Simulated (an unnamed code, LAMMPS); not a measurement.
## Structural relaxation of amorphous 86SiO2-14B2O3 (mol %) (92 atoms)

Aim: bring amorphous 86SiO2-14B2O3 (mol %) (92 atoms) to a nearby minimum of the energy and see what moves.

Program: the unnamed code. Level of theory: Kohn-Sham DFT, PBE, PAW (set soft_2), plane waves. Results are calculated unless marked as measured.

### 1. The structure

The cell holds 92 atoms: 24 Si, 8 B and 60 O. Cell: a = 11.028 Å, b = 11.028 Å, c = 11.028 Å, α = 90.0°, β = 90.0°, γ = 90.0°. 92 atoms (24 Si, 8 B, 60 O) placed at random at 2.13 g/cm³, melted at 4000 K for 10 ps at fixed volume with the Buckingham and Coulomb pair potential of Guillot and Sator (Geochim. Cosmochim. Acta 71, 1249 (2007)) with the boron terms of Wang et al. (J. Non-Cryst. Solids 498, 294 (2018)). Quenched from 4000 K to 300 K at 100 K/ps and fixed volume, held 5 ps, then minimised at fixed cell.

Before any run, some limits are plain. The quench rate of 100 K/ps is orders of magnitude faster than experiment, which tends to freeze in extra defects. The starting topology of bonds comes from the classical model. Only the Γ point is sampled in the main run, in a cell whose shortest periodic width is 11 Å.

### 2. How the cell was made

A classical potential supplies the starting structure, since it reaches far longer times than DFT.

This step: classical MD, Buckingham and Coulomb pair potential of Guillot and Sator (Geochim. Cosmochim. Acta 71, 1249 (2007)) with the boron terms of Wang et al. (J. Non-Cryst. Solids 498, 294 (2018)) (LAMMPS 22 Jul 2025 - Update 4).

in.lmp

```
# melt-quench of Si24B8O60
units metal
atom_style charge
boundary p p p
region box block 0 11.0277 0 11.0277 0 11.0277
create_box 3 box
mass 1 28.0850   # Si
mass 2 10.8100   # B
mass 3 15.9990   # O
create_atoms 1 random 24 37530 NULL overlap 1.5 maxtry 2000
create_atoms 2 random 8 37537 NULL overlap 1.5 maxtry 2000
create_atoms 3 random 60 37544 NULL overlap 1.5 maxtry 2000
pair_style buck/coul/long 9.0
pair_coeff * * 0.0 1.0 0.0
pair_coeff 1 3 50306.10 0.161 46.2978   # Si-O
pair_coeff 2 3 206941.81 0.124 35.0018   # B-O
pair_coeff 3 3 9022.79 0.265 85.0921   # O-O
pair_coeff 2 2 484.40 0.35 0.0   # B-B
pair_coeff 1 2 337.70 0.29 0.0   # Si-B
set type 1 charge 1.89
set type 2 charge 1.4175
set type 3 charge -0.945
kspace_style pppm 1.0e-4
neigh_modify delay 0 every 1 check yes
thermo_style custom step time temp pe press density
thermo_modify norm yes
timestep 0.001
thermo 100
min_style cg
minimize 1e-4 1e-4 200 2000
reset_timestep 0
velocity all create 4000 37531 mom yes dist gaussian
fix lim all nve/limit 0.05
fix lan all langevin 4000 4000 0.1 37532 zero yes
# [... 12 lines left out ...]
thermo 2500
fix md all nvt temp 300 300 0.1
run 5000 post no
unfix md
thermo 100
min_style cg
minimize 0 1e-3 2000 20000
write_dump all custom glass.dump id type xs ys zs modify sort id
```

The run is started by

```bash
$ lmp -in in.lmp -log none -nocite
```

Numbers of over 12 decimals in the logs are rounded to 6 here.

The program printed:

```text
LAMMPS (22 Jul 2025 - Update 4)
Created orthogonal box = (0 0 0) to (11.0277 11.0277 11.0277)
Created 24 atoms
Created 8 atoms
Created 60 atoms
PPPM initialization ...
  G vector (1/distance) = 0.32471572
  grid = 9 9 9
  estimated relative force accuracy = 8.1337143e-05
   Step          Time           Temp          PotEng         Press         Density
         0   0              0              0.62892594     963912.62      2.1302904
       100   0.1            0             -11.729879     -35094.175      2.1302904
       139   0.139          0             -11.870265     -31574.394      2.1302904
Minimization stats:
  Stopping criterion = energy tolerance
  Energy initial, next-to-last, final =
     0.628925944083211  -11.8693165974748  -11.8702650525522
  Force two-norm initial, final = 394.90187 2.4888111
  Iterations, force evaluations = 139 214
   Step          Time           Temp          PotEng         Press         Density
         0   0              4000          -11.870265      5899.6267      2.1302904
       500   0.5            4025.2366     -11.343444     -2271.5815      2.1302904
      1000   1              4313.2354     -11.326944     -12513.907      2.1302904
[... 2 lines left out ...]
      1666   1.666          4544.9252     -11.36653      -24304.21       2.1302904
      3332   3.332          4236.5234     -11.283073      1985.3203      2.1302904
      4998   4.998          4560.6916     -11.255823     -65327.998      2.1302904
      6664   6.664          3870.8334     -11.277843     -21001.986      2.1302904
      8330   8.33           4369.9318     -11.231078     -21245.103      2.1302904
[... 2 lines left out ...]
   Step          Time           Temp          PotEng         Press         Density
[... 12 lines left out ...]
   Step          Time           Temp          PotEng         Press         Density
[... 2 lines left out ...]
     52500   52.5           337.84374     -11.985619     -14150.75       2.1302904
     53000   53             293.41193     -11.981777      975.44142      2.1302904
   Step          Time           Temp          PotEng         Press         Density
     53000   53             293.41193     -11.981777      975.44142      2.1302904
     53081   53.081         293.41193     -12.023317     -8380.7416      2.1302904
Minimization stats:
  Stopping criterion = linesearch alpha is zero
  Energy initial, next-to-last, final =
     -11.9817767617489  -12.0233165037248  -12.0233165037248
  Force two-norm initial, final = 17.465241 0.099457664
  Iterations, force evaluations = 81 189
```

### 3. Single point at the start

A single point comes first, to see the forces before anything moves.

input.yaml

```yaml
crystal:
  lattice:
    - [11.0277, 0.0, 0.0]
    - [0.0, 11.0277, 0.0]
    - [0.0, 0.0, 11.0277]
  atoms:
    - { symbol: Si, position: [0.45188, 0.77882, 0.9018] }
    - { symbol: Si, position: [0.01259, 0.06459, 0.95871] }
    - { symbol: Si, position: [0.53954, 0.77609, 0.31837] }
    - { symbol: Si, position: [0.72159, 0.42914, 0.93173] }
    - { symbol: Si, position: [0.19976, 0.45568, 0.15258] }
    - { symbol: Si, position: [0.23207, 0.31217, 0.40761] }
    - { symbol: Si, position: [0.04948, 0.75943, 0.75538] }
    - { symbol: Si, position: [0.19911, 0.02552, 0.35859] }
    - { symbol: Si, position: [0.4366, 0.21928, 0.56571] }
    - { symbol: Si, position: [0.98, 0.39681, 0.49904] }
    - { symbol: Si, position: [0.93473, 0.48863, 0.2402] }
    - { symbol: Si, position: [0.1283, 0.29298, 0.92402] }
    - { symbol: Si, position: [0.67653, 0.59555, 0.1536] }
    - { symbol: Si, position: [0.95015, 0.9276, 0.3419] }
    - { symbol: Si, position: [0.88309, 0.75798, 0.54559] }
    - { symbol: Si, position: [0.47337, 0.04445, 0.34494] }
    - { symbol: Si, position: [0.19373, 0.86662, 0.9712] }
    - { symbol: Si, position: [0.46859, 0.56397, 0.70374] }
    - { symbol: Si, position: [0.84461, 0.13811, 0.50363] }
    - { symbol: Si, position: [0.61901, 0.00716, 0.91105] }
    - { symbol: Si, position: [0.96297, 0.48045, 0.7729] }
    - { symbol: Si, position: [0.34016, 0.70629, 0.14164] }
    - { symbol: Si, position: [0.25175, 0.90083, 0.61988] }
    - { symbol: Si, position: [0.79023, 0.01754, 0.13338] }
    - { symbol: B, position: [0.84502, 0.06407, 0.76469] }
    - { symbol: B, position: [0.2603, 0.13066, 0.74932] }
    - { symbol: B, position: [0.54224, 0.34369, 0.7466] }
    - { symbol: B, position: [0.82454, 0.27742, 0.13341] }
    - { symbol: B, position: [0.43418, 0.73162, 0.54162] }
    - { symbol: B, position: [0.65619, 0.19845, 0.33616] }
    - { symbol: B, position: [0.63708, 0.44383, 0.34192] }
    - { symbol: B, position: [0.68164, 0.57908, 0.55068] }
    - { symbol: O, position: [0.20424, 0.19564, 0.84176] }
    - { symbol: O, position: [0.95927, 0.05588, 0.81955] }
    - { symbol: O, position: [0.63716, 0.72267, 0.22102] }
    - { symbol: O, position: [0.53186, 0.73097, 0.46098] }
    - { symbol: O, position: [0.55405, 0.14948, 0.28038] }
    - { symbol: O, position: [0.67302, 0.32361, 0.33256] }
    - { symbol: O, position: [0.33193, 0.19108, 0.66486] }
    - { symbol: O, position: [0.02238, 0.61552, 0.76923] }
    - { symbol: O, position: [0.8397, 0.47679, 0.85415] }
    - { symbol: O, position: [0.16314, 0.79077, 0.66573] }
    - { symbol: O, position: [0.45557, 0.6644, 0.80975] }
    - { symbol: O, position: [0.56136, 0.87316, 0.87936] }
    - { symbol: O, position: [0.40214, 0.74386, 0.26969] }
    - { symbol: O, position: [0.51857, 0.1083, 0.88332] }
    - { symbol: O, position: [0.66885, 0.99567, 0.05282] }
    - { symbol: O, position: [0.5516, 0.92145, 0.33106] }
    - { symbol: O, position: [0.93362, 0.80679, 0.67178] }
    - { symbol: O, position: [0.94084, 0.80128, 0.42113] }
    - { symbol: O, position: [0.6099, 0.56437, 0.65362] }
    - { symbol: O, position: [0.06492, 0.51686, 0.17689] }
    - { symbol: O, position: [0.14188, 0.00213, 0.99298] }
    - { symbol: O, position: [0.9042, 0.34845, 0.20089] }
    - { symbol: O, position: [0.59561, 0.50216, 0.23836] }
    - { symbol: O, position: [0.94603, 0.48973, 0.38817] }
    - { symbol: O, position: [0.45965, 0.09665, 0.48454] }
    - { symbol: O, position: [0.83273, 0.10967, 0.64777] }
    - { symbol: O, position: [0.92837, 0.02918, 0.44843] }
    - { symbol: O, position: [0.90716, 0.00476, 0.04207] }
    - { symbol: O, position: [0.83485, 0.9377, 0.25014] }
    - { symbol: O, position: [0.71963, 0.13346, 0.42409] }
    - { symbol: O, position: [0.74277, 0.03056, 0.83051] }
    - { symbol: O, position: [0.44422, 0.42567, 0.74514] }
    - { symbol: O, position: [0.91144, 0.26761, 0.48129] }
    - { symbol: O, position: [0.08316, 0.80938, 0.88904] }
    - { symbol: O, position: [0.19266, 0.37117, 0.0314] }
    - { symbol: O, position: [0.66999, 0.54472, 0.01351] }
    - { symbol: O, position: [0.18791, 0.17084, 0.38789] }
    - { symbol: O, position: [0.23631, 0.00954, 0.72016] }
    - { symbol: O, position: [0.29521, 0.56681, 0.13931] }
    - { symbol: O, position: [0.31912, 0.84653, 0.89296] }
    - { symbol: O, position: [0.08296, 0.96518, 0.28842] }
    - { symbol: O, position: [0.39473, 0.62081, 0.58817] }
    - { symbol: O, position: [0.55207, 0.27329, 0.64133] }
    - { symbol: O, position: [0.7699, 0.3298, 0.03215] }
    - { symbol: O, position: [0.20338, 0.95492, 0.48996] }
    - { symbol: O, position: [0.36833, 0.31023, 0.46763] }
    [... 8 atom lines left out ...]
    - { symbol: O, position: [0.05866, 0.38498, 0.83126] }
    - { symbol: O, position: [0.22909, 0.37782, 0.27521] }
    - { symbol: O, position: [0.02195, 0.20957, 0.98888] }
    - { symbol: O, position: [0.93776, 0.44973, 0.63001] }
    - { symbol: O, position: [0.65949, 0.50773, 0.44844] }
    - { symbol: O, position: [0.33518, 0.01552, 0.29958] }
kpoints:
  mp_grid: { grid: [1, 1, 1] }
hamiltonian:
  xc: pbe
scf:
  occupations: { method: fermi_dirac, width: 0.025 }
output:
  forces: true
```

The run is started by

```bash
$ dft run input.yaml --threads 4 --pin off --max-ram 8192MiB --backend cpu --events-out ev --progress --plain --runs-dir out
```

The program printed:

```text
Engine: dft, aarch64-unknown-linux-gnu
Pseudopotentials: kind: paw
Pseudopotential: Si, paw, valence charge 4, recommended cutoff 420 eV (normal), Si.paw
Pseudopotential: B, paw, valence charge 3, recommended cutoff 420 eV (normal), B.paw
Pseudopotential: O, paw, valence charge 6, recommended cutoff 420 eV (normal), O.paw
[... 5 lines on functional and potentials left out ...]
Crystal: 92 atoms, lattice volume = 1341.080 Å³
Basis set: ecut = 420 eV, 26145 PW (Γ), exchange–correlation on 150×150×150 points (8 copies of the dense FFT grid, shifted against one another)
Bands: 332, of which v1, the nominal top of the filled ones, is band 240 counted from 1 (239 counted from 0)
Symmetry: 1 space group operations
Space group: P1 (ITA 1), of the structure as read, at distance tolerance 1.1e-4 Å
k-points: 1
[... 7 lines on functional and potentials left out ...]
Initial density: superposition of atomic densities (neutral atoms: chi_scale 0, normalization atom), corrected by the library's trained network
Initial wavefunctions: pseudopotential atomic-orbital guess
Functional: x = pbe(κ = 0.804, μ = 0.219515), c = pbe(β = 0.066725)
SCF iter   1: F=—  HF=-50638.155830 eV  |F-HF|=—  |Δ(HF+E_count)|=         —  Δρ=4.98e-3  dr2=7.38e-1  ethr=1.77e-3  ⟨swp⟩=7.0  Hψ=1650  notcnv=0  defer=61
preconditioner: auto → Resta (q_TF=auto, 2.299 Å⁻¹)  ε∞=2.9  [insulator: Δε(μ)=1.748 eV  Ē_g=16.079 eV  σ=0.025 eV  W_gap=1.00  n_scr=256 (ndim 8)  ℏωp=22.2 eV  f_vac=0.238  D(μ)=0.00/eV (n_scr^D=0)  ε∞_Penn≈2.9]
SCF iter   2: F=—  HF=-50637.976116 eV  |F-HF|=—  |Δ(HF+E_count)|=   1.80e-1  Δρ=3.11e-3  dr2=1.89e-1  ethr=1.54e-4  ⟨swp⟩=3.0  Hψ=569  notcnv=0  defer=87
SCF iter   3: F=—  HF=-50637.931502 eV  |F-HF|=—  |Δ(HF+E_count)|=   4.46e-2  Δρ=1.19e-3  dr2=6.98e-2  ethr=3.94e-5  ⟨swp⟩=3.0  Hψ=508  notcnv=0  defer=33
automatic band count: iteration 3 solves 278 bands in place of 332: the levels show a gap, and the empty bands left out lie too high to hold charge; the band table lists the bands solved (type scf.n_extra_bands for more)
SCF iter   4: F=—  HF=-50637.995121 eV  |F-HF|=—  |Δ(HF+E_count)|=   6.36e-2  Δρ=2.07e-2  dr2=1.32e1  ethr=1.45e-5  ⟨swp⟩=3.0  Hψ=439  notcnv=0  defer=33  recentre
SCF iter   5: F=—  HF=-50637.917537 eV  |F-HF|=—  |Δ(HF+E_count)|=   7.76e-2  Δρ=8.53e-4  dr2=2.96e-2  ethr=1.45e-5  ⟨swp⟩=5.0  Hψ=730  notcnv=0  defer=85
automatic band count: iteration 5 solves 332 bands in place of 278: the levels no longer show a gap clear of their residuals, so the SCF keeps every band
SCF iter   6: F=—  HF=-50637.914381 eV  |F-HF|=—  |Δ(HF+E_count)|=   3.16e-3  Δρ=7.21e-4  dr2=1.62e-2  ethr=6.16e-6  ⟨swp⟩=2.0  Hψ=387  notcnv=0  defer=85
SCF iter   7: F=—  HF=-50637.914620 eV  |F-HF|=—  |Δ(HF+E_count)|=   2.39e-4  Δρ=7.49e-4  dr2=1.71e-2  ethr=3.37e-6  ⟨swp⟩=1.0  Hψ=245  notcnv=0  defer=85
SCF iter   8: F=—  HF=-50637.914152 eV  |F-HF|=—  |Δ(HF+E_count)|=   4.68e-4  Δρ=6.69e-4  dr2=1.42e-2  ethr=3.37e-6  ⟨swp⟩=1.0  Hψ=245  notcnv=0  defer=85
SCF iter   9: F=—  HF=-50637.913639 eV  |F-HF|=—  |Δ(HF+E_count)|=   5.13e-4  Δρ=5.92e-4  dr2=1.11e-2  ethr=2.95e-6  ⟨swp⟩=1.0  Hψ=245  notcnv=0  defer=85
SCF iter  10: F=—  HF=-50637.913319 eV  |F-HF|=—  |Δ(HF+E_count)|=   3.20e-4  Δρ=5.26e-4  dr2=8.77e-3  ethr=2.31e-6  ⟨swp⟩=1.0  Hψ=245  notcnv=0  defer=85
SCF iter  11: F=—  HF=-50637.912560 eV  |F-HF|=—  |Δ(HF+E_count)|=   7.59e-4  Δρ=2.53e-4  dr2=2.03e-3  ethr=1.83e-6  ⟨swp⟩=2.0  Hψ=248  notcnv=0  defer=85
SCF iter  12: F=—  HF=-50637.912440 eV  |F-HF|=—  |Δ(HF+E_count)|=   1.20e-4  Δρ=1.33e-4  dr2=5.44e-4  ethr=4.22e-7  ⟨swp⟩=2.0  Hψ=248  notcnv=0  defer=85
SCF iter  13: F=—  HF=-50637.912377 eV  |F-HF|=—  |Δ(HF+E_count)|=   6.30e-5  Δρ=3.08e-5  dr2=2.64e-5  ethr=1.13e-7  ⟨swp⟩=2.0  Hψ=248  notcnv=0  defer=85
SCF iter  14: F=—  HF=-50637.910662 eV  |F-HF|=—  |Δ(HF+E_count)|=   1.71e-3  Δρ=2.83e-5  dr2=2.54e-5  ethr=5.49e-9  ⟨swp⟩=2.0  Hψ=426  notcnv=0  defer=85
SCF iter  15: F=—  HF=-50637.910661 eV  |F-HF|=—  |Δ(HF+E_count)|=   1.56e-6  Δρ=5.69e-6  dr2=7.28e-7  ethr=5.29e-9  ⟨swp⟩=2.0  Hψ=248  notcnv=0  defer=85
SCF iter  16: F=—  HF=-50637.910661 eV  |F-HF|=—  |Δ(HF+E_count)|=   9.74e-8  Δρ=9.54e-6  dr2=2.71e-6  ethr=1.52e-10  ⟨swp⟩=2.0  Hψ=426  notcnv=0  defer=85
SCF iter  17: F=—  HF=-50637.910661 eV  |F-HF|=—  |Δ(HF+E_count)|=   1.67e-7  Δρ=2.46e-6  dr2=1.75e-7  ethr=1.52e-10  ⟨swp⟩=2.0  Hψ=248  notcnv=0  defer=85
SCF iter  18: F=-50637.910661 eV  HF=-50637.910661 eV  |F-HF|=1.15e-9  |Δ(HF+E_count)|=   1.09e-8  Δρ=2.62e-7  dr2=1.44e-9  ethr=2.08e-11  ⟨swp⟩=4.0  Hψ=760  notcnv=0
SCF 1 converged in 18 iterations: F = -50637.910661 eV  dr2 = 1.44e-9
  greatest PAW one-centre occupation: 0.866 electrons in one spin orbital (limit 2), on the O atom at site 45 (counted from 0), in its partial waves of l = 0
SCF converged after 18 iterations
Free energy (F): -50637.910661 eV
Harris-Foulkes:  -50637.910661 eV  (|F-HF|=1.15e-9)
Internal energy: -50637.901915 eV  (E = F + TS)
E sigma→0 (E₀):  -50637.906288 eV
Entropy (-TS):   -0.008746 eV (-0.095 meV/atom)
Fermi energy:    4.045367 eV
--- Per-component energies (eV) ---
  E_band       = -2902.852995
  E_kinetic    = 12099.572461
  E_local      = -37786.911071  (includes V_loc(G=0)·N_el)
  E_nonlocal   = 3539.972249
  E_hartree    = 14309.431514
  E_xc         = -6011.986236
  E_vxc        = -7082.050694  (∫ρ·V_xc dr)
  E_paw        = -22478.553189  (= ΣΔE_a)
  E_vpaw       = -2292.452478  (= ΣTr[D̂ρ^β])
  E_aug_tail   = 0.154265  (compensation charges beyond the density's cutoff)
  E_ewald      = -14309.581908
  E_smearing   = -0.008746  (= −TS)
  E_closure    = 0.000000  (closes the sum)
  Σ components = -50637.910661   (vs F -50637.910661, Δ=0.00e0)
--- Forces (eV/Å), atoms counted from 1 ---
  atom   1  Si    -0.24861224     0.87137765     0.48429663
  atom   2  Si    -1.73104560     0.11440179     0.11218463
  atom   3  Si    -1.52404975     0.23977819    -0.19166358
  atom   4  Si     0.71718953    -0.89758995     0.50267798
  atom   5  Si    -0.76376795    -0.01868467     0.82060793
  atom   6  Si    -0.38278860    -0.86756460    -0.34219596
  atom   7  Si     1.89830812    -0.77381457     0.42587401
  atom   8  Si     1.18216088     1.00736837     2.04456712
  atom   9  Si    -1.47741929    -0.92201529     0.11521419
  atom  10  Si     0.41407295    -1.19072323    -0.34792904
  atom  11  Si    -0.52647922    -1.43638918    -0.82238454
  atom  12  Si    -0.79245294    -0.28011309    -0.39299880
  atom  13  Si     0.55339456    -2.02127555     1.37872648
  atom  14  Si    -0.66900733     2.98886747     0.42930701
[...]
atom  91  O      0.47738399     0.40871124     0.75788219
  atom  92  O     -0.13441971    -0.28763364    -0.98078418
  max |Σ_I F_I| component: 2.24e-5 eV/Å
```

Wall time 18 s (4 threads of Arm Neoverse V1, shared host); peak memory 1.5 GiB.

Read from the output:

* free energy: -50637.9107 eV
* free energy per atom: -550.4121 eV/atom
* SCF cycles: 18
* r.m.s. force component: 0.7235 eV/Å
* longest force: 3.478 eV/Å
* Fermi energy: 4.045 eV

The r.m.s. force component of 0.72 eV/Å sets the starting point.

Neighbours are counted within 2.08 Å (O-Si), 1.82 Å (O-B).

Length of the force by element and coordination:

| element | coordination | atoms | mean length of the force (eV/Å) | spread | least | most |
| --- | --- | --- | --- | --- | --- | --- |
| B | all | 8 | 1.45 | 0.727 | 0.768 | 3.11 |
| O | all | 60 | 0.787 | 0.443 | 0.151 | 2.13 |
| O | 1 | 1 | 1.24 | 0 | 1.24 | 1.24 |
| O | 2 | 59 | 0.779 | 0.443 | 0.151 | 2.13 |
| Si | all | 24 | 1.58 | 0.782 | 0.408 | 3.48 |
| Si | 3 | 1 | 0.760 | 0 | 0.760 | 0.760 |
| Si | 4 | 23 | 1.62 | 0.779 | 0.408 | 3.48 |

(Part 1 of 4 ends here.)

[Logs are printed without paths, hosts, clocks, repeated set-up lines and the standing remarks that a program may print on its own settings, such as how far it seeks lower states.]

[Hosts, paths, dates, database ids (printed as entryN), source tags and the programs' standing remarks are cut or masked in the printed files.]
